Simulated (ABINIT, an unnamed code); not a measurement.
## Sr3AsN (Pm-3m): G0W0 on several meshes in ABINIT

How does the mesh move the gap of Sr3AsN (Pm-3m)?

Program: ABINIT 10.8.3. Level of theory: PBEsol and many-body steps on it, plane waves. Results are calculated unless marked as measured.

### Step 1. Set-up

The structure is cubic, space group Pm-3m (No. 221). Conventional cell: a = 5.096 Å, b = 5.096 Å, c = 5.096 Å, α = 90.00°, β = 90.00°, γ = 90.00°. Nearest to Sr lie 2 N at 2.55 Å and 4 As at 3.60 Å and 8 Sr at 3.60 Å. As has 12 Sr at 3.60 Å nearest. Nearest to N lie 6 Sr at 2.55 Å. Farther neighbours and most contacts between anions are not listed.

The cell and positions are those that the Materials Project relaxed with its own functionals (PBE, PBE+U or r2SCAN), kept fixed.

### Step 2. Empty states on the mesh, 2×2×2 mesh, 267 bands

This step: ABINIT 10.8.3; DFT, PBEsol, plane waves, norm-conserving pseudopotentials.

The sums over transitions need many empty states on a uniform mesh; this step solves for them.

run.abi

```
acell 3*1.0 Angstrom
rprim 
  5.095669390000 0.000000000000 0.000000000000
  0.000000000000 5.095669390000 0.000000000000
  0.000000000000 0.000000000000 5.095669390000
ntypat 3
znucl 38 33 7
natom 5
typat 1 1 1 2 3
xred 
  0.000000000000 0.500000000000 0.500000000000
  0.500000000000 0.000000000000 0.500000000000
  0.500000000000 0.500000000000 0.000000000000
  0.000000000000 0.000000000000 0.000000000000
  0.500000000000 0.500000000000 0.500000000000
pp_dirpath "pseudos"
pseudos "Sr.upf, As.upf, N.upf"
ecut 44
ngkpt 2 2 2
nshiftk 1
shiftk 0 0 0
kptopt 1
chksymbreak 0
iscf -2
irdden 1
istwfk *1
nband 267
nbdbuf 24
tolwfr 1e-09
nstep 60
prtvol 0
indata_prefix "in"
outdata_prefix "out"
tmpdata_prefix "tmp"
```

On the command line:

```sh
> OMP_NUM_THREADS=1 mpirun -n 4 abinit run.abi > log
```

Numbers of over 12 decimals in the logs are rounded to 6 here.

What it wrote:

```text
.Version 10.8.3 of ABINIT. v10.8.2 released Aug 2026.

 Symmetries : space group Pm -3 m (#221); Bravais cP (primitive cubic)
[... echo of the input left out ...]
== DATASET  1 ==================================================================
-   mpi_nproc: 4, omp_nthreads: 1 (-1 if OMP is not activated)

--- !DatasetInfo
iteration_state: {dtset: 1, }
dimensions: {natom: 5, nkpt: 4, mband: 267, nsppol: 1, nspinor: 1, nspden: 1, mpw: 12533, }
cutoff_energies: {ecut:  44.0, pawecutdg:  -1.0, }
[...]
2.82459    2.82459    2.83108    2.83108    2.83108    2.86775    2.86775    2.86775
   2.87459    2.88066    2.88066    2.88066    2.89557    2.89557    2.91915    2.91915
   2.97184    3.03850    3.09040
 prteigrs : prtvol=0 or 1, do not print more k-points.

== END DATASET(S) ==============================================================
================================================================================

 -outvars: echo values of variables after computation  --------
            nband         267
             nkpt           4
          spgroup         221
 [... the other variables as echoed above ...]

 Calculation completed.
```

It took 3.5 min on 4 MPI ranks of AMD EPYC 7R32 (Zen 2), shared host; peak memory 0.63 GiB.

Numbers from this step:

```
gap                                                           : 0.4030 eV
k of the valence top                                          : 0, 0, 0
k of the conduction bottom                                    : 0, 0, 0
least direct gap                                              : 0.4030 eV
k points computed                                             : 4
lowest point of the top converged band, above the valence top : 69.5428 eV
```

On this mesh the gap is 0.403 eV.

The density comes from a self-consistent run that is not shown.

### Step 3. Screening, 2×2×2 mesh, 116 bands, screening to 114.3 eV

The RPA dielectric matrix is built and inverted for each q.

This step: RPA screening on PBEsol, plane waves, norm-conserving pseudopotentials.

Edit run.abi of step 2 so:

```diff
@@ -23,10 +23,11 @@
 chksymbreak 0
-iscf -2
-irdden 1
 istwfk *1
-nband 267
-nbdbuf 24
-tolwfr 1e-09
-nstep 60
-prtvol 0
+occopt 1
+irdwfk 1
+optdriver 3
+nband 116
+ecuteps 4.2
+inclvkb 2
+awtr 1
+symchi 1
 indata_prefix "in"
```

What it wrote:

```text
.Version 10.8.3 of ABINIT. v10.8.2 released Aug 2026.

 Symmetries : space group Pm -3 m (#221); Bravais cP (primitive cubic)
[... echo of the input left out ...]
== DATASET  1 ==================================================================
-   mpi_nproc: 4, omp_nthreads: 1 (-1 if OMP is not activated)

--- !DatasetInfo
iteration_state: {dtset: 1, }
dimensions: {natom: 5, nkpt: 4, mband: 116, nsppol: 1, nspinor: 1, nspden: 1, mpw: 12533, }
cutoff_energies: {ecut:  44.0, pawecutdg:  -1.0, }
electrons: {nelect:   5.80000000E+01, charge:   0.00000000E+00, occopt:   1.00000000E+00, tsmear:   1.00000000E-02, }

 SCREENING: Calculation of the susceptibility and dielectric matrices

 Based on a program developped by R.W. Godby, V. Olevano, G. Onida, and L. Reining.
 Incorporated in ABINIT by V. Olevano, G.-M. Rignanese, and M. Torrent.
.Using double precision arithmetic ; gwpc =  8

[... cell and pseudopotentials left out ...]
--------------------------------------------------------------------------------

 ==== K-mesh for the wavefunctions ====
 Number of points in the irreducible wedge :     4
[... list of points left out ...]
 Together with 48 symmetry operations and time-reversal symmetry
 yields     8 points in the full Brillouin Zone.

 ==== Q-mesh for the screening function ====
 Number of points in the irreducible wedge :     4
[... list of points left out ...]
 Together with 48 symmetry operations and time-reversal symmetry
 yields     8 points in the full Brillouin Zone.

 setmesh: FFT mesh size selected  =    40x   40x   40
          total number of points  =        64000

 vcoul_init : cutoff-mode = AUXILIARY_FUNCTION
 q-points for optical limit:   1
     1)      0.000010    0.000020    0.000030

- screening: taking advantage of time-reversal symmetry
- Maximum band index for partially occupied states nbvw = 29
- Remaining bands to be divided among processors   nbcw = 87
- Number of bands treated by each node ~21

 Number of electrons calculated from density =   58.0000; Expected =   58.0000
 average of density, n =  0.064957
 r_s =    1.5432
 omega_plasma =   24.5850 [eV]

 calculating chi0 at frequencies [eV] :
  1    0.000000E+00    0.000000E+00
  2    0.000000E+00    2.458496E+01

--------------------------------------------------------------------------------
  q-point number  1        q = ( 0.000000, 0.000000, 0.000000) [r.l.u.]
--------------------------------------------------------------------------------
[... chi0 elements left out ...]
 For q-point:  0.000010 0.000020 0.000030
  dielectric constant = 173.3966
  dielectric constant without local fields = 191.5514

  Average fulfillment of the sum rule on Im[epsilon] for q-point    1 :     48.11  [%]
[... wings left out ...]
  q-point number  2        q = ( 0.500000, 0.000000, 0.000000) [r.l.u.]
--------------------------------------------------------------------------------
[... chi0 elements left out ...]
  Average fulfillment of the sum rule on Im[epsilon] for q-point    2 :     54.01  [%]

 [... 2 further q-points ...]
```

Wall time 36 s (4 MPI ranks); peak memory 1.7 GiB; 2.4 min of CPU time.

This step gave:

| Property | Result |
| --- | --- |
| ε∞ with local fields, on this mesh, along the program's q direction | 173.4 |
| the same without local fields | 191.6 |
| plasma frequency | 24.59 eV |
| plane waves in the screening matrix | 365 |

Local fields lower ε∞ by 9 %. The value itself is an artefact of the mesh, where one narrow direct gap carries too much weight.

### Step 4. 2×2×2

The self-energy is evaluated for the states that the input lists, and the levels follow from it, in one-shot runs by the linearised quasiparticle equation.

This step: G0W0 on PBEsol, plane waves, norm-conserving pseudopotentials.

Edit run.abi of step 3 so:

```diff
@@ -26,8 +26,15 @@
 irdwfk 1
-optdriver 3
+optdriver 4
 nband 116
+gwcalctyp 0
+ecutsigx 44
+symsigma 1
+nkptgw 1
+kptgw 
+  0.0000000000 0.0000000000 0.0000000000
+bdgw 
+  27 32
 ecuteps 4.2
-inclvkb 2
-awtr 1
-symchi 1
+irdscr 1
+ppmodel 1
 indata_prefix "in"
```

What it wrote:

```text
.Version 10.8.3 of ABINIT. v10.8.2 released Aug 2026.

 Symmetries : space group Pm -3 m (#221); Bravais cP (primitive cubic)
[... echo of the input left out ...]
== DATASET  1 ==================================================================
-   mpi_nproc: 4, omp_nthreads: 1 (-1 if OMP is not activated)

--- !DatasetInfo
iteration_state: {dtset: 1, }
dimensions: {natom: 5, nkpt: 4, mband: 116, nsppol: 1, nspinor: 1, nspden: 1, mpw: 12533, }
cutoff_energies: {ecut:  44.0, pawecutdg:  -1.0, }
electrons: {nelect:   5.80000000E+01, charge:   0.00000000E+00, occopt:   1.00000000E+00, tsmear:   1.00000000E-02, }

 SIGMA: Calculation of the GW corrections

 Based on a program developped by R.W. Godby, V. Olevano, G. Onida, and L. Reining.
 Incorporated in ABINIT by V. Olevano, G.-M. Rignanese, and M. Torrent.
.Using double precision arithmetic ; gwpc =  8

[... cell and pseudopotentials left out ...]
--------------------------------------------------------------------------------

 ==== K-mesh for the wavefunctions ====
 Number of points in the irreducible wedge :     4
[... list of points left out ...]
 Together with 48 symmetry operations and time-reversal symmetry
 yields     8 points in the full Brillouin Zone.

 ==== Q-mesh for screening function ====
 Number of points in the irreducible wedge :     4
[... list of points left out ...]
 Together with 48 symmetry operations and time-reversal symmetry
 yields     8 points in the full Brillouin Zone.

 vcoul_init : cutoff-mode = AUXILIARY_FUNCTION
 q-points for optical limit:   1
     1)      0.000010    0.000020    0.000030
 setmesh: FFT mesh size selected  =    60x   60x   60
          total number of points  =       216000

 Number of electrons calculated from density =   58.0000; Expected =   58.0000
 average of density, n =  0.064957
 r_s =    1.5432
 omega_plasma =   24.5850 [eV]

 === KS Band Gaps ===
  >>>> For spin  1
   Minimum direct gap =   0.4031 [eV], located at k-point      :   0.0000  0.0000  0.0000
   Fundamental gap    =   0.4031 [eV], Top of valence bands at :   0.0000  0.0000  0.0000
                                       Bottom of conduction at :   0.0000  0.0000  0.0000
 SIGMA fundamental parameters:
 PLASMON POLE MODEL  1
 number of plane-waves for SigmaX                12533
 number of plane-waves for SigmaC and W            365
 number of plane-waves for wavefunctions         12533
 number of bands                                   116
 number of independent spin polarizations            1
 number of spinorial components                      1
 number of k-points in IBZ                           4
 number of q-points in IBZ                           4
 number of symmetry operations                      48
 number of k-points in BZ                            8
 number of q-points in BZ                            8
 number of frequencies for dSigma/dE                 9
 frequency step for dSigma/dE [eV]                0.25
 number of omega for Sigma on real axis              0
 max omega for Sigma on real axis  [eV]           0.00
 zcut for avoiding poles [eV]                     0.10

 EPSILON^-1 parameters (SCR file):
 dimension of the eps^-1 matrix on file            365
 dimension of the eps^-1 matrix used               365
 number of plane-waves for wavefunctions         12533
 number of bands                                   116
 number of q-points in IBZ                           4
 number of frequencies                               2
 number of real frequencies                          1
 number of imag frequencies                          1

 matrix elements of self-energy operator (all in [eV])

 Perturbative Calculation

--- !SelfEnergy_ee
iteration_state: {dtset: 1, }
kpoint     : [   0.000,    0.000,    0.000, ]
spin       : 1
KS_gap     :    0.403
QP_gap     :    0.551
Delta_QP_KS:    0.148
data: !SigmaeeData |
     Band     E0 <VxcDFT>   SigX SigC(E0)      Z dSigC/dE  Sig(E)    E-E0       E
       27   6.452 -15.300 -18.259   3.462   0.750  -0.333 -14.923   0.377   6.829
       28   6.452 -15.300 -18.259   3.462   0.750  -0.333 -14.923   0.377   6.829
       29   6.452 -15.300 -18.259   3.462   0.750  -0.333 -14.923   0.377   6.829
       30   6.855  -9.771  -5.438  -3.678   0.802  -0.247  -9.245   0.525   7.380
       31   6.898  -8.375  -3.998  -3.809   0.807  -0.238  -7.916   0.459   7.357
       32   6.898  -8.375  -3.998  -3.809   0.807  -0.238  -7.916   0.459   7.357

== END DATASET(S) ==============================================================
================================================================================

 -outvars: echo values of variables after computation  --------
           etotal      0.0000000000E+00
            nband         116
             nkpt           4
          spgroup         221
 [... the other variables as echoed above ...]

 Calculation completed.
```

Elapsed: 11 s, on 4 MPI ranks; peak memory 1.3 GiB.

Numbers from this step:

```
G0W0 gap on the points computed              : 0.5280 eV
starting gap on the mesh                     : 0.4030 eV
k of the valence top                         : 0, 0, 0
k of the conduction bottom                   : 0, 0, 0
Z at the valence top                         : 0.75
Z at the conduction bottom                   : 0.807
least direct G0W0 gap on the computed points : 0.5280 eV
```

The gap on the mesh goes from 0.40 eV to 0.53 eV, a correction of +0.12 eV.

### Step 5. Empty states on the mesh, 4×4×4 mesh, 126 bands

This step: DFT, PBEsol, plane waves, norm-conserving pseudopotentials.

Edit run.abi of step 4 so:

```diff
@@ -18,3 +18,3 @@
 ecut 44
-ngkpt 2 2 2
+ngkpt 4 4 4
 nshiftk 1
@@ -23,18 +23,10 @@
 chksymbreak 0
+iscf -2
+irdden 1
 istwfk *1
-occopt 1
-irdwfk 1
-optdriver 4
-nband 116
-gwcalctyp 0
-ecutsigx 44
-symsigma 1
-nkptgw 1
-kptgw 
-  0.0000000000 0.0000000000 0.0000000000
-bdgw 
-  27 32
-ecuteps 4.2
-irdscr 1
-ppmodel 1
+nband 126
+nbdbuf 10
+tolwfr 1e-09
+nstep 60
+prtvol 0
 indata_prefix "in"
```

What it wrote:

```text
.Version 10.8.3 of ABINIT. v10.8.2 released Aug 2026.

 Symmetries : space group Pm -3 m (#221); Bravais cP (primitive cubic)
[... echo of the input left out ...]
== DATASET  1 ==================================================================
-   mpi_nproc: 4, omp_nthreads: 1 (-1 if OMP is not activated)

--- !DatasetInfo
iteration_state: {dtset: 1, }
dimensions: {natom: 5, nkpt: 10, mband: 126, nsppol: 1, nspinor: 1, nspden: 1, mpw: 12533, }
cutoff_energies: {ecut:  44.0, pawecutdg:  -1.0, }
[...]
1.40405    1.42645    1.42645    1.42645    1.45024    1.45024    1.45897    1.45897
   1.45897    1.50328    1.50834    1.50834    1.50834    1.59430    1.66406    1.66406
   1.68711    1.68713    1.68749    1.69646    1.69695    1.70032
 prteigrs : prtvol=0 or 1, do not print more k-points.

== END DATASET(S) ==============================================================
================================================================================

 -outvars: echo values of variables after computation  --------
            nband         126
             nkpt          10
          spgroup         221
 [... the other variables as echoed above ...]

 Calculation completed.
```

Run time: 3 min. Hardware: 4 MPI ranks; peak memory 0.71 GiB; 12 min of CPU time.

This step gave:

```
gap                                                           : 0.4030 eV
k of the valence top                                          : 0, 0, 0
k of the conduction bottom                                    : 0, 0, 0
least direct gap                                              : 0.4030 eV
k points computed                                             : 10
lowest point of the top converged band, above the valence top : 34.59 eV
```

On this mesh the gap is 0.403 eV.

### Step 6. Screening, 4×4×4 mesh, 116 bands, screening to 114.3 eV

This step: RPA screening on PBEsol, plane waves, norm-conserving pseudopotentials.

Edit run.abi of step 5 so:

```diff
@@ -23,10 +23,11 @@
 chksymbreak 0
-iscf -2
-irdden 1
 istwfk *1
-nband 126
-nbdbuf 10
-tolwfr 1e-09
-nstep 60
-prtvol 0
+occopt 1
+irdwfk 1
+optdriver 3
+nband 116
+ecuteps 4.2
+inclvkb 2
+awtr 1
+symchi 1
 indata_prefix "in"
```

What it wrote:

```text
.Version 10.8.3 of ABINIT. v10.8.2 released Aug 2026.

 Symmetries : space group Pm -3 m (#221); Bravais cP (primitive cubic)
[... echo of the input left out ...]
== DATASET  1 ==================================================================
-   mpi_nproc: 4, omp_nthreads: 1 (-1 if OMP is not activated)

--- !DatasetInfo
iteration_state: {dtset: 1, }
dimensions: {natom: 5, nkpt: 10, mband: 116, nsppol: 1, nspinor: 1, nspden: 1, mpw: 12533, }
cutoff_energies: {ecut:  44.0, pawecutdg:  -1.0, }
electrons: {nelect:   5.80000000E+01, charge:   0.00000000E+00, occopt:   1.00000000E+00, tsmear:   1.00000000E-02, }

 SCREENING: Calculation of the susceptibility and dielectric matrices

 Based on a program developped by R.W. Godby, V. Olevano, G. Onida, and L. Reining.
 Incorporated in ABINIT by V. Olevano, G.-M. Rignanese, and M. Torrent.
.Using double precision arithmetic ; gwpc =  8

[... cell and pseudopotentials left out ...]
--------------------------------------------------------------------------------

 ==== K-mesh for the wavefunctions ====
 Number of points in the irreducible wedge :    10
[... list of points left out ...]
 Together with 48 symmetry operations and time-reversal symmetry
 yields    64 points in the full Brillouin Zone.

 ==== Q-mesh for the screening function ====
 Number of points in the irreducible wedge :    10
[... list of points left out ...]
 Together with 48 symmetry operations and time-reversal symmetry
 yields    64 points in the full Brillouin Zone.

 setmesh: FFT mesh size selected  =    40x   40x   40
          total number of points  =        64000

 vcoul_init : cutoff-mode = AUXILIARY_FUNCTION
 q-points for optical limit:   1
     1)      0.000010    0.000020    0.000030

- screening: taking advantage of time-reversal symmetry
- Maximum band index for partially occupied states nbvw = 29
- Remaining bands to be divided among processors   nbcw = 87
- Number of bands treated by each node ~21

 Number of electrons calculated from density =   58.0000; Expected =   58.0000
 average of density, n =  0.064957
 r_s =    1.5432
 omega_plasma =   24.5850 [eV]

 calculating chi0 at frequencies [eV] :
  1    0.000000E+00    0.000000E+00
  2    0.000000E+00    2.458496E+01

--------------------------------------------------------------------------------
  q-point number  1        q = ( 0.000000, 0.000000, 0.000000) [r.l.u.]
--------------------------------------------------------------------------------
[... chi0 elements left out ...]
 For q-point:  0.000010 0.000020 0.000030
  dielectric constant =  30.1175
  dielectric constant without local fields =  32.1879

  Average fulfillment of the sum rule on Im[epsilon] for q-point    1 :     48.24  [%]
[... wings left out ...]
  q-point number  2        q = ( 0.250000, 0.000000, 0.000000) [r.l.u.]
--------------------------------------------------------------------------------
[... chi0 elements left out ...]
  Average fulfillment of the sum rule on Im[epsilon] for q-point    2 :     58.16  [%]

 [... 8 further q-points ...]
```

The job ended after 4.3 min (4 MPI ranks; peak memory 3.1 GiB; 17 min of CPU time).

This step gave:

- ε∞ with local fields, on this mesh, along the program's q direction: 30.12
- the same without local fields: 32.19
- plasma frequency: 24.59 eV
- plane waves in the screening matrix: 365

[end of part 1 of 2]

[Paths, hosts, dates, memory and timing lines, banners, echoed tables and standing remarks are left out of the program output.]

[Logs are printed without paths, hosts, clocks, repeated set-up lines and the standing remarks that a program may print on its own settings, such as how far it seeks lower states.]

[Runs of the session that timed out or met a known fault of the program may be left out.]

[Hosts, paths, dates, database ids (printed as entryN), source tags and the programs' standing remarks are cut or masked in the printed files.]

[G0W0 gaps are taken among the corrected bands and points alone; a level outside them can change the order at an edge.]

[Where the unnamed code stands beside ABINIT at settings called matched, ABINIT's density can come from a denser mesh and the files from another edition; pairs whose starting gaps differed by over 0.03 eV were left out, so agreement reads better than it is.]
